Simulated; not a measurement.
# GaN (Fm-3m): phonons and vibrational spectra, part 2 of 2

Task: relax GaN (Fm-3m), then find its harmonic phonons.

DFT LDA, scalar-relativistic, plane waves, PAW.

So far. Step 5 (Tight relaxation): The forces vanish by symmetry and the pressure is -0.004 GPa, within the tolerances set. The cell now holds 9.14 Å³/atom. Step 6 (Linear response at the zone centre): Before it was imposed, the acoustic sum rule was missed by 7.9e-5 eV/Å² and the charge sum rule by 2.7e-5 e. Small misses are needed for a sound result but don't prove that mesh and cutoff are converged. The lowest optical mode is real, 256 cm⁻¹. The relaxed cell has a = 4.181 Å (conventional setting).

## (7) The dispersion (continued)

Harmonic thermodynamic functions per atom, from the density of states. Interpolated from a 4×4×4 q mesh. Thermodynamic functions, by row:

```csv
T (K),F_vib (meV/atom),S (J/mol-atom/K),C_V (J/mol-atom/K)
0,61.03,0,0
50,60.96,0.615,2.081
100,59.86,3.938,8.147
200,51.39,12.37,16.14
300,34.64,19.73,19.95
400,10.97,25.75,21.82
500,-18.38,30.74,22.84
600,-52.48,34.96,23.44
700,-90.65,38.6,23.82
800,-132.3,41.8,24.07
900,-177.2,44.65,24.25
1000,-224.8,47.21,24.38
```

Harmonic mean-square displacement, third of the trace. Interpolated from a 4×4×4 q mesh. Mean square displacements, by row:

| T (K) | Ga1 U_eq (Å²) | N2 U_eq (Å²) |
| --- | --- | --- |
| 0 | 0.00131 | 0.00304 |
| 100 | 0.00163 | 0.00318 |
| 300 | 0.00354 | 0.00475 |
| 600 | 0.0068 | 0.00819 |

Symmetry leaves 8 wavevectors to solve. The lowest mode among them, the acoustic zeros apart, lies at q = (0, 0, 0.25) and is real, 118 cm⁻¹.

## (8) Finite displacements in a supercell

Finite displacements in a 2×2×2 supercell give force constants from forces alone. They are exact at the wavevectors that the supercell holds, where they check the linear-response result.

input.yaml reads:

```yaml
crystal:
  lattice:
    - [0.0, 2.0905020241, 2.0905020241]
    - [2.0905020241, 0.0, 2.0905020241]
    - [2.0905020241, 2.0905020241, 0.0]
  atoms:
    - { symbol: Ga, position: [0.0, 0.0, 0.0] }
    - { symbol: "N", position: [0.5, 0.5, 0.5] }
kpoints:
  mp_grid: { grid: [16, 16, 16] }
hamiltonian:
  xc: lda
scf:
  occupations: { method: fixed }
output:
  eigenvalues: true
phonons:
  method: fd
  supercell: [2, 2, 2]
  temperatures: { t_max: 1000, t_step: 50 }
  qpath:
    path:
      - [[0.0, 0.0, 0.0], [0.5, 0.0, 0.5], [0.625, 0.25, 0.625]]
      - [[0.375, 0.375, 0.75], [0.0, 0.0, 0.0], [0.5, 0.5, 0.5], [0.5, 0.25, 0.75], [0.5, 0.0, 0.5]]
    npoints: 10
  non_analytic_term:
    high_frequency_dielectric_tensor: [[7.933, 0.0, 0.0], [0.0, 7.933, 0.0], [0.0, 0.0, 7.933]]
    born_effective_charges:
      - { species: Ga, tensor: [[3.549, 0.0, 0.0], [0.0, 3.549, 0.0], [0.0, 0.0, 3.549]] }
      - { species: "N", tensor: [[-3.549, 0.0, 0.0], [0.0, -3.549, 0.0], [0.0, 0.0, -3.549]] }
    source: "zone-centre run at this cell"
```

Started as:

```console
$ dft run input.yaml --threads 4 --pin off --max-ram 7168MiB --backend cpu --events-out ev --progress --plain --runs-dir out
```

Elapsed: 84 s, on 4 threads of Arm Neoverse N1, shared host; peak memory 0.97 GiB.

Numbers from this step:

```yaml
atoms_in_the_supercell: 16
sum_rule_residual_before_enforcement: 4.07e-4 eV/Å²
highest_frequency_on_the_path_or_at_a_solved_wavevector: 657.4 cm⁻¹
```

Interpolated from a 2×2×2 supercell, rough between the solved points, with the LO-TO term (at Γ the limit along the path; where Γ stands inside the path, tables give the limit on arrival). The phonon branches at the labelled points (cm⁻¹):

```
    point  branch 1  branch 2  branch 3  branch 4  branch 5  branch 6
        Γ         0         0         0       256       256       657
  halfway       148       148       238       327       327       598
        X       167       167       258       430       430       588
  halfway       162       195       256       414       450       571
        U       148       250       250       368       496       525
jump to K       148       250       250       368       496       525
  halfway       114       174       202       274       332       624
        Γ         0         0         0       256       256       657
  halfway       110       110       228       228       262       654
        L       156       156       195       195       379       647
  halfway       152       190       302       327       378       590
        W       204       232       232       423       491       491
  halfway       186       191       253       427       443       556
        X       167       167       258       430       430       588
```

Tetrahedra on a 26×26×26 mesh, mean over bins of 10 cm-1. Interpolated from a 2×2×2 supercell, rough between the solved points. Table of phonon density of states by wavenumber; read off at these points:

wavenumber (cm⁻¹), phonon density of states (1/cm⁻¹/cell) and a bar:
```
        5     0.0000 
       25     0.0001 
       45     0.0005 #
       55     0.0008 #
       75     0.0015 ##
       95     0.0028 ###
      115     0.0056 ######
      125     0.0111 ############
      145     0.0289 ##############################
      165     0.0257 ###########################
      185     0.0145 ###############
      195     0.0132 ##############
      205     0.0166 #################
      215     0.0160 #################
      235     0.0121 #############
      255     0.0180 ###################
      265     0.0205 #####################
      285     0.0189 ####################
      305     0.0165 #################
      325     0.0162 #################
      335     0.0115 ############
      355     0.0117 ############
      375     0.0088 #########
      395     0.0079 ########
      405     0.0078 ########
      425     0.0067 #######
      445     0.0050 #####
      465     0.0038 ####
      475     0.0030 ###
      495     0.0007 #
      515     0.0014 #
      535     0.0036 ####
      545     0.0047 #####
      565     0.0073 ########
      585     0.0112 ############
      605     0.0084 #########
      615     0.0084 #########
      635     0.0085 #########
      655     0.0028 ###
```

At Γ the two methods differ by at most 0.0 cm⁻¹.

## (9) Outcome

```yaml
space_group_after_relaxation_within_0p01_a: Fm-3m
volume_per_atom: 9.14 Å³
gap_on_the_k_mesh: 0.599 eV
highest_optical_mode_at_the_zone_centre_no_lo_to_term: 256 cm⁻¹
top_of_the_zone_centre_spectrum_with_the_field: 657 cm⁻¹
lowest_optical_zone_centre_mode: 256 cm⁻¹
mean_high_frequency_dielectric_constant: 7.93
mean_static_dielectric_constant: 52.3
largest_born_charge_third_of_the_trace: 3.55 e
lowest_mode_on_the_q_mesh_acoustic_modes_at_gamma_apart: 118 cm⁻¹
highest_frequency_on_the_path_or_at_a_solved_wavevector: 659 cm⁻¹
zero_point_energy_per_atom: 61.0 meV
heat_capacity_at_300_k: 19.9 J/(mol atoms K)
vibrational_entropy_at_300_k: 19.7 J/(mol atoms K)
debye_temperature_second_moment: 683 K
imaginary_modes_on_the_4x4x4_q_mesh: none
```

What this shows: The structure is a minimum as far as tested: no mode is imaginary at the 8 irreducible wavevectors of the 4×4×4 mesh, and the softest away from the acoustic zeros lies at 118 cm⁻¹. Without the field, the optical modes at Γ form one degenerate level at 256 cm⁻¹. The highest mode in this list at Γ, 256.1 cm⁻¹, is mostly motion of N (83 % of the kinetic energy). With the macroscopic field of the longitudinal modes the top of the zone-centre spectrum lies at 657 cm⁻¹, against 256 cm⁻¹ without it. Lattice motion raises the mean dielectric constant from 7.933 to 52.26. The strongest infrared line is at 256 cm⁻¹. Finite displacements and linear response differ by 0.0 cm⁻¹ in the highest zone-centre mode. These are harmonic frequencies at zero temperature: anharmonic shifts, linewidths and thermal expansion are left out.

[Logs are printed without paths, hosts, clocks, repeated set-up lines and the standing remarks that a program may print on its own settings, such as how far it seeks lower states.]

[Hosts, paths, dates, database ids (printed as entryN), source tags and the programs' standing remarks are cut or masked in the printed files.]
